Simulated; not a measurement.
# Which way do the moments of EuGa4 point?

Wanted: the anisotropy energy of EuGa4 on more than one mesh.

Calculated with an electronic-structure code; PBEsol with U = 6 eV on Eu f; plane-wave spin-polarised DFT, collinear, default PAW files, self-consistent single point.

The database entry behind the starting cell differs from later determinations by our own check (about 0.5 % long), so it need not match the best structure at ambient conditions.

## (1) The starting structure

The structure is tetragonal, space group I4/mmm (No. 139). The conventional cell has a = 4.420 Å, b = 4.420 Å, c = 10.720 Å, α = 90.00°, β = 90.00°, γ = 90.00°. Nearest to Eu lie 16 Ga at 3.38 to 3.47 Å. Nearest to Ga lie 8 Ga at 2.61 to 3.13 Å and 4 Eu at 3.47 Å. Ga has 5 Ga at 2.57 to 2.61 Å and 4 Eu at 3.38 Å nearest. Farther neighbours are not listed.

## (2) Self-consistent state

The anisotropy is taken about the antiferromagnetic state from the start «antiferro q=(1/2,1/2,1/2) +−», the lowest with moments of 3 typed orders that finished (1 did not); other orders were not tried. Wavevectors q are in fractions of the reciprocal vectors of the smallest cell of the crystal, not of the conventional one.

The input, input.yaml:

```yaml
crystal:
  lattice:
    - [-4.42, 4.42, 10.72]
    - [0.0, 0.0, 10.72]
    - [0.0, 4.42, 0.0]
  atoms:
    - { symbol: Eu, position: [0.0, 0.0, 0.0], spin: 7.0 }
    - { symbol: Eu, position: [0.5, 0.0, 0.0], spin: -7.0 }
    - { symbol: Ga, position: [0.0, 0.25, 0.5] }
    - { symbol: Ga, position: [0.5, 0.25, 0.5] }
    - { symbol: Ga, position: [0.5, 0.75, 0.5] }
    - { symbol: Ga, position: [0.0, 0.75, 0.5] }
    - { symbol: Ga, position: [0.0, 0.38, 0.0] }
    - { symbol: Ga, position: [0.5, 0.38, 0.0] }
    - { symbol: Ga, position: [0.0, 0.62, 0.0] }
    - { symbol: Ga, position: [0.5, 0.62, 0.0] }
magnetization:
  spin_polarized: true
kpoints:
  mp_grid: { grid: [7, 14, 14] }
hamiltonian:
  xc: pbesol
  hubbard: { sites: [{ species: Eu, l: f, u_eff: 6.0 }] }
scf:
  occupations: { method: fermi_dirac, width: 0.15 }
  lower_state_search: "off"
checkpoint:
  write: ground.run
  compress: false
  write_wavefunctions: false
  write_every: 100000
```

The run is started by

```bash
dft run input.yaml --threads 4 --pin off --max-ram 8192MiB --backend cpu --events-out ev --progress --plain --runs-dir out
```

Numbers of over 12 decimals in the logs are rounded to 6 here.

What it wrote:

```text
basis.fft_grid_basis auto: the FFT boxes are laid along the combinations [[1, -1, -1], [0, 1, 0], [0, 0, 1]] of the cell's own vectors, 4.420, 10.720 and 4.420 Å long. The dense box has 30×72×30 points. Along the cell's own vectors, as sized, it would have 90×72×30, 3.00 times as many. basis.fft_grid_basis: typed keeps the cell's own vectors: state it where this run's energies or levels are differenced outside the engine with another run's, or held beside a run that keeps those vectors.
Eu: projections on atomic orbitals take those of the free atom [Kr 4d10] 4f7 5s2 5p6 5d0 6s2, of charge +0.00 (hamiltonian.pseudopotentials.projection_atoms); the dataset's partial waves leave at most 1.0e-3 of an orbital's norm unspanned inside its sphere
Ga: projections on atomic orbitals take those of the free atom [Ar] 3d10 4s2 4p1, of charge +0.00 (hamiltonian.pseudopotentials.projection_atoms); the dataset's partial waves leave at most 1.1e-6 of an orbital's norm unspanned inside its sphere
band count auto-derived: 94, from the close of a first SCF at 92 (N_el = 138.0; filled up to band 69; 92 by the electrons, moments and atoms)
Engine: dft, aarch64-unknown-linux-gnu
Pseudopotentials: kind: paw
Pseudopotential: Eu, paw, valence charge 17, recommended cutoff 420 eV (normal), Eu.paw
Pseudopotential: Ga, paw, valence charge 13, recommended cutoff 420 eV (normal), Ga.paw
Functional definition: PBEsol
  exchange = pbesol_x
  correlation = pbesol_c
Crystal: 10 atoms, lattice volume = 209.430 Å³
Basis set: ecut = 420 eV, 4147 PW (Γ), FFT grids on a1−a2−a3, a2, a3
Bands: 92, of which v1, the nominal top of the filled ones, is band 69 counted from 1 (68 counted from 0)
Symmetry: 16 space group operations
Space group: P4/mmm (ITA 123), of the structure as read, at distance tolerance 5.9e-5 Å
Magnetic group: BNS 123.350 (UNI 1010), of the structure as read, at distance tolerance 5.9e-5 Å
k-points: 144 of 1372
Non-local potential: Eu, projectors of the file, l = 0: 3, l = 1: 2, l = 2: 2, l = 3: 3
Non-local potential: Ga, projectors of the file, l = 0: 2, l = 1: 2, l = 2: 3, l = 3: 1
PAW form: soft (Blöchl's): semilocal exchange-correlation on the pseudo side does not see the compensation charge
PAW frozen core: Eu, regenerated for the run's functional, and the local potential with it (the file was generated under x = pbe(κ = 0.804, μ = 0.219515), c = pbe(β = 0.066725))
PAW frozen core: Ga, regenerated for the run's functional, and the local potential with it (the file was generated under x = pbe(κ = 0.804, μ = 0.219515), c = pbe(β = 0.066725))
PAW one-centre angular grid: Eu, 590 points (default); XC on 64 Gauss nodes
PAW one-centre angular grid: Ga, 590 points (default); XC on 64 Gauss nodes
Initial density: superposition of atomic densities (chi_scale 0.1, normalization cell)
Starting moments: Σ|m| = 14 μB on 2 of 10 sites
Starting magnetic order: antiferromagnet; a translation exchanges its spin sublattices: spin-degenerate at every k-point
Initial wavefunctions: pseudopotential atomic-orbital guess
Functional: x = pbesol(κ = 0.804, μ = 0.123457), c = pbesol(β = 0.046)
SCF iter   1: F=—  HF=-47275.219954 eV  |F-HF|=—  |Δ(HF+E_count)|=         —  Δρ=1.77e-1 (↑1.77e-1 ↓1.77e-1)  dr2=5.86e0  dr2_m=5.88e1  M=0.000 μB ∫|m|=15.163 μB  β_m=1.00  ethr=3.10e-3  ⟨swp⟩=5.7  Hψ=55532  notcnv=0  defer=13
preconditioner: auto → Kerker (q_TF=auto, 2.545 Å⁻¹)  [metal: Δε(μ)=0.007 eV  Ē_g=14.753 eV  σ=0.150 eV  W_gap=0.01  n_scr=56 (ndim 8)  ℏωp=29.7 eV  f_vac=0.000  D(μ)=2.87/eV (n_scr^D=16)]
spin=Collinear: Kerker preconditioning applied to the charge; magnetization (m = ρ↑ − ρ↓) channel mixes plain (no charge-response kernel on spin).
[...]
E_nonlocal   = 4355.759135
  E_hartree    = 8421.997835
  E_xc         = -903.001040
  E_vxc        = -872.883170  (∫ρ·V_xc dr)
  E_hubbard    = 0.270957  (on-site DFT+U / exact-exchange correction)
  E_vhub       = -41.307893  (the Hubbard potential's part of the band-sum identity)
  E_paw        = -28159.262677  (= ΣΔE_a)
  E_vpaw       = -3716.411004  (= ΣTr[D̂ρ^β])
  E_aug_tail   = -0.000900  (compensation charges beyond the density's cutoff)
  E_ewald      = -14187.796248
  E_core_change = 8.077485  (= ΣΔE_core)
  E_smearing   = -0.204890  (= −TS)
  E_closure    = -0.000000  (closes the sum)
  Σ components = -47278.655185   (vs F -47278.655185, Δ=0.00e0)
--- Band table (eV; the first three rows and the last of 288) ---
  k-point 0 ↑: bands = [... 65 lower, 8.6607, 10.4212, 10.5251, 10.6431, 11.4463, 11.4463, 11.9704, 12.1132, ... 19 higher]
  k-point 1 ↑: bands = [... 65 lower, 9.3130, 10.0799, 10.6516, 10.8302, 11.0126, 11.4356, 11.5800, 11.9001, ... 19 higher]
  k-point 2 ↑: bands = [... 65 lower, 9.8657, 10.3278, 10.5493, 10.5766, 10.6498, 10.8262, 11.7734, 12.3519, ... 19 higher]
  k-point 143 ↓: bands = [... 65 lower, 9.2352, 9.4003, 10.2003, 10.3639, 10.9085, 10.9965, 11.1532, 11.2205, ... 19 higher]
Bands: 94, of which v1, the nominal top of the filled ones, is band 69 counted from 1 (68 counted from 0)
Initial density: handed on by an earlier stage of this run
Starting moments: Σ|m| = 14 μB on 2 of 10 sites; this step starts from the density that it was given
iter 1 solved again at ethr=9.77e-10 eV; its pass at ethr=3.10e-3 eV (dr2=1.35e-6 eV) is discarded
SCF iter   1: F=—  HF=-47278.655185 eV  |F-HF|=—  |Δ(HF+E_count)|=         —  Δρ=2.41e-6 (↑2.41e-6 ↓2.41e-6)  dr2=4.57e-8  dr2_m=1.67e-9  M=0.000 μB ∫|m|=14.424 μB  β_m=0.30  ethr=9.77e-10  ⟨swp⟩=5.0  Hψ=108835  notcnv=0
preconditioner: auto → Kerker (q_TF=auto, 2.545 Å⁻¹)  [metal: Δε(μ)=0.010 eV  Ē_g=16.070 eV  σ=0.150 eV  W_gap=0.02  n_scr=56 (ndim 8)  ℏωp=29.7 eV  f_vac=0.000  D(μ)=2.71/eV (n_scr^D=8)]
spin=Collinear: Kerker preconditioning applied to the charge; magnetization (m = ρ↑ − ρ↓) channel mixes plain (no charge-response kernel on spin).
SCF iter   2: F=-47278.655185 eV  HF=-47278.655185 eV  |F-HF|=4.07e-10  |Δ(HF+E_count)|=   1.00e-7  Δρ=1.97e-6 (↑1.97e-6 ↓1.97e-6)  dr2=3.43e-8  dr2_m=1.01e-9  M=0.000 μB ∫|m|=14.424 μB  ethr=3.32e-11  ⟨swp⟩=9.2  Hψ=50727  notcnv=0
SCF 2 converged in 2 iterations: F = -47278.655185 eV  dr2 = 3.43e-8
SCF converged after 15 iterations (13 of them on 92 bands)
Magnetization: 0.0000 μB (69.0000 up, 69.0000 down)
Absolute magnetization: 14.4221 μB (∫|ρ↑−ρ↓|, with the PAW one-centre terms)
Spin contamination: 7.0323 ħ² per cell (⟨S²⟩ above its minimum at these occupations)
Per-site moments (μB) at R_I (Å): [(6.955779, 1.394166), (-6.955779, 1.394166), (3.5895104549370057e-17, 1.077740), (-1.5933039650762136e-16, 1.077740), (-3.2537947019188634e-16, 1.077740), (5.570879937982344e-16, 1.077740), (-0.000330358, 1.061280), (0.000330358, 1.061280), (-0.000330358, 1.061280), (0.000330358, 1.061280)]
Free energy (F): -47278.655185 eV
Harris-Foulkes:  -47278.655185 eV  (|F-HF|=4.07e-10)
Internal energy: -47278.450295 eV  (E = F + TS)
E sigma→0 (E₀):  -47278.552740 eV
Entropy (-TS):   -0.204890 eV (-20.489 meV/atom)
Fermi energy:    10.700836 eV
--- Per-component energies (eV) ---
  E_band       = -245.349235
  E_kinetic    = 1627.527258
  E_local      = -18442.020427  (includes V_loc(G=0)·N_el)
  E_nonlocal   = 4355.758669
  E_hartree    = 8421.996475
  E_xc         = -903.001022
  E_vxc        = -872.883159  (∫ρ·V_xc dr)
  E_hubbard    = 0.270962  (on-site DFT+U / exact-exchange correction)
  E_vhub       = -41.307845  (the Hubbard potential's part of the band-sum identity)
  E_paw        = -28159.262547  (= ΣΔE_a)
  E_vpaw       = -3716.410305  (= ΣTr[D̂ρ^β])
  E_aug_tail   = -0.000900  (compensation charges beyond the density's cutoff)
  E_ewald      = -14187.796248
  E_core_change = 8.077485  (= ΣΔE_core)
  E_smearing   = -0.204890  (= −TS)
  E_closure    = -0.000000  (closes the sum)
  Σ components = -47278.655185   (vs F -47278.655185, Δ=0.00e0)
--- Band table (eV; the first three rows and the last of 288) ---
  k-point 0 ↑: bands = [... 65 lower, 8.6607, 10.4212, 10.5251, 10.6431, 11.4463, 11.4463, 11.9704, 12.1132, ... 21 higher]
  k-point 1 ↑: bands = [... 65 lower, 9.3130, 10.0799, 10.6516, 10.8302, 11.0126, 11.4356, 11.5800, 11.9001, ... 21 higher]
  k-point 2 ↑: bands = [... 65 lower, 9.8658, 10.3278, 10.5493, 10.5766, 10.6498, 10.8262, 11.7734, 12.3519, ... 21 higher]
  k-point 143 ↓: bands = [... 65 lower, 9.2352, 9.4003, 10.2003, 10.3639, 10.9085, 10.9965, 11.1532, 11.2205, ... 21 higher]
Occupation matrices written to <dir>
```

Elapsed: 2.3 min, on 4 threads of Arm Neoverse V2, shared host; peak memory 4.1 GiB.

The column dr2 measures how far the density is from self-consistency, as an energy; F and HF (Harris–Foulkes) agree once it is small.

Site moment by atom:

| atom | site moment (μB) |
| --- | --- |
| Eu1 | 6.96 |
| Eu2 | -6.96 |
| Ga3 | 0.00 |
| Ga4 | 0.00 |
| Ga5 | 0.00 |
| Ga6 | 0.00 |
| Ga7 | 0.00 |
| Ga8 | 0.00 |
| Ga9 | 0.00 |
| Ga10 | 0.00 |

## (3) Anisotropy on a 6×12×12 mesh

Without spin–orbit coupling the computed energy does not depend on the moments' direction. This run adds it in second variation and turns the moments along several directions.

input.yaml, as its differences from that of step 2:

```diff
@@ -26,6 +26,8 @@
   lower_state_search: "off"
+output:
+  eigenstates:
+    nscf_kmesh: { grid: [6, 12, 12] }
+    top_band: c207
+    magnetocrystalline_anisotropy: {}
 checkpoint:
-  write: ground.run
-  compress: false
-  write_wavefunctions: false
-  write_every: 100000
+  read: ground.run
```

What it wrote:

```text
[...]
band count auto-derived: 94 (N_el = 138.0; filled up to band 69; 92 by the electrons, moments and atoms)
[...]
Crystal: 10 atoms, lattice volume = 209.430 Å³
Basis set: ecut = 420 eV, 4147 PW (Γ), FFT grids on a1−a2−a3, a2, a3
Bands: 94, of which v1, the nominal top of the filled ones, is band 69 counted from 1 (68 counted from 0)
[... 1 set-up line left out ...]
[...]
k-points: 144 of 1372
[...]
Stability of the state it starts from, as read at its close in the collinear treatment: not read negative (Ritz values of 1 − χ₀K, real part plus size of imaginary part, from 0.89 to 0.97, by the mixing steps of its first SCF, on fewer bands, under the symmetry group of the SCF that read it); its run was given moments
[...]
the translation (0.5, 0, 0) carries every atom to within crystal.symmetry.tolerance of an atom of its element with the starting moment reversed, but both spin channels are solved: the run starts from a saved state that isn't shown to keep it, or this solve from the single point that its walk made first
[...]
SCF iter   2: F=-47278.655185 eV  HF=-47278.655185 eV  |F-HF|=2.79e-9  |Δ(HF+E_count)|=   5.08e-8  Δρ=1.60e-6 (↑1.60e-6 ↓1.60e-6)  dr2=2.56e-8  dr2_m=5.69e-10  M=-0.000 μB ∫|m|=14.424 μB  ethr=2.49e-11  ⟨swp⟩=9.2  Hψ=101645  notcnv=0
SCF 1 converged in 2 iterations: F = -47278.655185 eV  dr2 = 2.56e-8
[...]
NSCF: frozen V_eff on 100 k-points
Magnetocrystalline anisotropy: 0 of 100 k-points coupled
Magnetocrystalline anisotropy: 13 of 100 k-points coupled
[...]
Magnetocrystalline anisotropy: 100 of 100 k-points coupled
WARN: output.eigenstates.magnetocrystalline_anisotropy: its error can be most of it. The directions' energies differ by 1.19e-4 eV, and taking the induced magnetisation to first order in the spin–orbit coupling leaves an estimated error of 2.12e-4 eV. Compare self-consistent runs with magnetization.spin_orbit
SCF converged after 2 iterations
Magnetization: -0.0000 μB (69.0000 up, 69.0000 down)
Absolute magnetization: 14.4221 μB (∫|ρ↑−ρ↓|, with the PAW one-centre terms)
[...]
Per-site moments (μB) at R_I (Å): [(6.955779, 1.394166), (-6.955779, 1.394166), (-2.8420294531589004e-10, 1.077740), (-2.842023059645345e-10, 1.077740), (-2.84202429986998e-10, 1.077740), (-2.84202655236646e-10, 1.077740), (-0.000330416, 1.061280), (0.000330415, 1.061280), (-0.000330416, 1.061280), (0.000330415, 1.061280)]
Free energy (F): -47278.655185 eV
[...]
Internal energy: -47278.450295 eV  (E = F + TS)
E sigma→0 (E₀):  -47278.552740 eV
Entropy (-TS):   -0.204890 eV (-20.489 meV/atom)
Fermi energy:    10.700840 eV
[...]
--- Band table (eV; the first three rows and the last of 288) ---
  k-point 0 ↑: bands = [... 65 lower, 8.6607, 10.4212, 10.5251, 10.6431, 11.4463, 11.4463, 11.9704, 12.1132, ... 21 higher]
  k-point 1 ↑: bands = [... 65 lower, 9.3130, 10.0799, 10.6516, 10.8302, 11.0126, 11.4356, 11.5800, 11.9001, ... 21 higher]
  k-point 2 ↑: bands = [... 65 lower, 9.8658, 10.3278, 10.5493, 10.5766, 10.6498, 10.8262, 11.7734, 12.3519, ... 21 higher]
  k-point 143 ↓: bands = [... 65 lower, 9.2352, 9.4003, 10.2003, 10.3639, 10.9085, 10.9965, 11.1532, 11.2205, ... 21 higher]
Occupation matrices written to <dir>
```

The job ended after 10 min (4 threads; peak memory 4.7 GiB; 40 min of CPU time).

Numbers from this step:

* free energy: -47278.6552 eV
* symmetry operations: 16
* final state: antiferromagnetic
* electrons in the Hubbard shells: 6.975, 6.975 electrons
* kernel scale: 1.004
* Goldstone residual: 0.01113
* uniaxial constants K1, K2: 0.1195, -0.001477 meV
* K1, K2 by tetrahedra: 0.1654, -0.003977 meV

Force theorem, second variation; meV a cell from the first direction. Anisotropy, by row:

| x | y | z | energy (meV) | energy tetrahedra (meV) | beyond first order (meV) | spread (meV) | spread tetrahedra (meV) | on atom Eu1 (meV) | on atom Eu2 (meV) | on atom Ga3 (meV) | on atom Ga4 (meV) | on atom Ga5 (meV) |
| --- | --- | --- | --- | --- | --- | --- | --- | --- | --- | --- | --- | --- |
| 0 | 0 | 1 | 0 | 0 | 0.2121 | 0 | 0 | 0 | 0 | 0 | 0 | 0 |
| -0.7071 | 0.7071 | 0 | 0.1167 | 0.1589 | 0.2086 | 0.09389 | 0.1375 | 0.05984 | 0.05984 | 0.005154 | 0.005154 | 0.005154 |
| -1 | 0 | 0 | 0.1193 | 0.1638 | 0.2082 | 0.09921 | 0.1537 | 0.06261 | 0.06261 | 0.005017 | 0.005017 | 0.005017 |
| -0.5 | 0.5 | 0.7071 | 0.05906 | 0.08107 | 0.2069 | 0.04865 | 0.09041 | 0.02985 | 0.02985 | 0.002718 | 0.002718 | 0.002718 |

Energies count from the first direction. The columns «spread» are the scatter between sub-meshes. A cell here is the cell of the run, with 10 atoms. «Beyond first order» is the run's estimate of what its approximation leaves out. The last columns give the parts found on single atoms (the first five of 10), which need not add up to the whole.

The directions spread over 0.119 meV a cell, the easiest of those tried, (0.00, 0.00, 1.00), lying 0° from the conventional c axis. The largest of the run's measures of uncertainty (scatter between sub-meshes where computed, gap between the sums, terms beyond first order) is 0.212 meV.

## (4) Anisotropy on a 12×24×24 mesh

Differences of this size are sensitive to the sampling, so the pass is repeated on another mesh.

input.yaml, as its differences from that of step 3:

```diff
@@ -28,3 +28,3 @@
   eigenstates:
-    nscf_kmesh: { grid: [6, 12, 12] }
+    nscf_kmesh: { grid: [12, 24, 24] }
     top_band: c207
```

What it wrote:

```text
basis.fft_grid_basis auto: the FFT boxes are laid along the combinations [[1, -1, -1], [0, 1, 0], [0, 0, 1]] of the cell's own vectors, 4.420, 10.720 and 4.420 Å long. The dense box has 30×72×30 points. Along the cell's own vectors, as sized, it would have 90×72×30, 3.00 times as many. basis.fft_grid_basis: typed keeps the cell's own vectors: state it where this run's energies or levels are differenced outside the engine with another run's, or held beside a run that keeps those vectors.
Eu: projections on atomic orbitals take those of the free atom [Kr 4d10] 4f7 5s2 5p6 5d0 6s2, of charge +0.00 (hamiltonian.pseudopotentials.projection_atoms); the dataset's partial waves leave at most 1.0e-3 of an orbital's norm unspanned inside its sphere
Ga: projections on atomic orbitals take those of the free atom [Ar] 3d10 4s2 4p1, of charge +0.00 (hamiltonian.pseudopotentials.projection_atoms); the dataset's partial waves leave at most 1.1e-6 of an orbital's norm unspanned inside its sphere
band count auto-derived: 94 (N_el = 138.0; filled up to band 69; 92 by the electrons, moments and atoms)
[... 7 set-up lines left out ...]
Error: memory limit exceeded: the `pass consumer` phase of `eigenstates` needs 14.43 GiB against the run's memory maximum of 8.00 GiB; largest carriers: PAW projections, building 9.66 GiB, table of eigenstates 3.22 GiB, source scf tables 1.04 GiB, unmodelled-tail allowance 0.36 GiB, wavefunctions 0.04 GiB; wavefunction blocks cannot be spilled: a non-self-consistent pass keeps every wavefunction block in memory
with nothing else changed it takes a maximum of at least 14.43 GiB, with nothing to spare, and 15.88 GiB leaves up to a tenth: --max-ram 15.88GiB where that set the maximum, else more of the term that did, and with no share typed, where 15.88 GiB is over 0.88 of the host's memory or its container's limit, a share of 0.88 or more that holds the maximum too (--max-ram-frac F), where one does; The budget is ten eleventh [...]
`eigenstates` follows the SCF: where the deck gives it k-points, a mesh or a band count of its own, those are what to reduce (not on a resume, whose deck is fixed)
```

Elapsed: 1.4 s, on 4 threads; peak memory 0.26 GiB.

The run ended with an error.

The program's message: “Error: memory limit exceeded: the `pass consumer` phase of `eigenstates` needs 14.43 GiB against the run's memory maximum of 8.00 GiB; largest carriers: PAW projections, building 9.66 GiB, table of ei …”

The program's reason: memory limit exceeded: the `pass consumer` phase of `eigenstates` needs 14.43 GiB against the run's memory maximum of 8.00 GiB.

## (5) Outcome

```
spread of the directions' energies : 0.119 meV a cell
largest measure of uncertainty     : 0.212 meV
```

The easy direction is not determined: the directions spread over 0.119 meV a cell, while its error estimate, its scatter between sub-meshes or the gap between its two sums reaches 0.212 meV. One mesh alone gave a result, so convergence is untested.

Caveats: The dipole–dipole energy is not included. The cell is a database entry; whether it is the phase that this substance takes at low temperature was not checked, so the results belong to this structure alone. The program's own search for lower states was off in the run that this rests on. The 4f shell is half filled, so it carries no orbital moment to first order.

[Logs and program files are shortened in this print: banners, set-up blocks, solver, clock and traceback lines can be left out without a mark of their own.]

[Logs are printed without paths, hosts, clocks, repeated set-up lines and the standing remarks that a program may print on its own settings, such as how far it seeks lower states.]

[Hosts, paths, dates, database ids (printed as entryN), source tags and the programs' standing remarks are cut or masked in the printed files.]

[Where a cell is said to come from a database of computed structures, the database is the Materials Project.]
